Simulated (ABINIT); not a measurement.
Be3N2 (P6_3/mmc), treated twice.

```
Be N
1.0
     2.84168    0.00000    0.00000
    -1.42084    2.46097    0.00000
     0.00000    0.00000    9.74684
Be N
6 4
Direct
  0.33333 0.66667 0.07849
  0.66667 0.33333 0.57849
  0.66667 0.33333 0.92151
  0.33333 0.66667 0.42151
  0.00000 0.00000 0.25000
  0.00000 0.00000 0.75000
  0.00000 0.00000 0.00000
  0.00000 0.00000 0.50000
  0.33333 0.66667 0.25000
  0.66667 0.33333 0.75000
```

The cell and positions are those that the Materials Project relaxed with its own functionals (PBE, PBE+U or r2SCAN), kept fixed.

The first (ABINIT, G0W0 on LDA, norm-conserving files, 3×3×1 mesh, 115 bands, screening to 106.1 eV, Godby-Needs plasmon pole) moved the gap on the mesh from 4.61 eV to 6.19 eV.

**Question.** What gap does the second give (ABINIT, evGW0 on LDA, norm-conserving files, 3×3×1 mesh, 115 bands, screening to 106.1 eV, Godby-Needs plasmon pole, carried to self-consistency)?

6.40 eV, that is +0.21 eV from the first. Updating the levels in G widens the gap a little.

A denser mesh or path gives a starting gap of 3.29 eV: the GW mesh misses a band edge, so its gaps are not the fundamental one.

The 3×3×1 mesh is coarse for this cell, which bears on the long-range parts of exchange and screening.

Measured cost of this study's runs, whether or not they are used above (ABINIT, LDA, Be3N2, 10 atoms, cutoff 38 Ha), on shared hosts:

| run | k-mesh | bands | screening cutoff | frequencies | hardware | runs | wall time |
| --- | --- | --- | --- | --- | --- | --- | --- |
| SCF | 9×9×2 | – | – | – | 8 MPI ranks of Intel Xeon Platinum 8581C at 2.10GHz (Emerald Rapids) | 1 | 18 s |
| states at fixed density | 3×3×1 | 125 | – | – | 3 MPI ranks × 2 threads of Intel Xeon Platinum 8581C at 2.10GHz (Emerald Rapids) | 1 | 19 s |
| screening | 3×3×1 | 115 | 3.9 Ha | plasmon pole | 8 MPI ranks of Intel Xeon Platinum 8581C at 2.10GHz (Emerald Rapids) | 1 | 5.8 s |
| G0W0 self-energy | 3×3×1 | 115 | 3.9 Ha | plasmon pole | 8 MPI ranks of Intel Xeon Platinum 8581C at 2.10GHz (Emerald Rapids) | 1 | 3.6 s |
| evGW0 self-energy, one cycle | 3×3×1 | 115 | 3.9 Ha | plasmon pole | 8 MPI ranks of Intel Xeon Platinum 8581C at 2.10GHz (Emerald Rapids) | 3 | 8.9 to 9.7 s each |

Each time is that of one step. Some steps read the files of earlier runs, which need not all be listed here.

[Paths, hosts, dates, memory and timing lines, banners, echoed tables and standing remarks are left out of the program output.]

[Logs are printed without paths, hosts, clocks, repeated set-up lines and the standing remarks that a program may print on its own settings, such as how far it seeks lower states.]

[Runs of the session that timed out or met a known fault of the program may be left out.]

[Hosts, paths, dates, database ids (printed as entryN), source tags and the programs' standing remarks are cut or masked in the printed files.]

[G0W0 gaps are taken among the corrected bands and points alone; a level outside them can change the order at an edge.]

[Where the unnamed code stands beside ABINIT at settings called matched, ABINIT's density can come from a denser mesh and the files from another edition; pairs whose starting gaps differed by over 0.03 eV were left out, so agreement reads better than it is.]
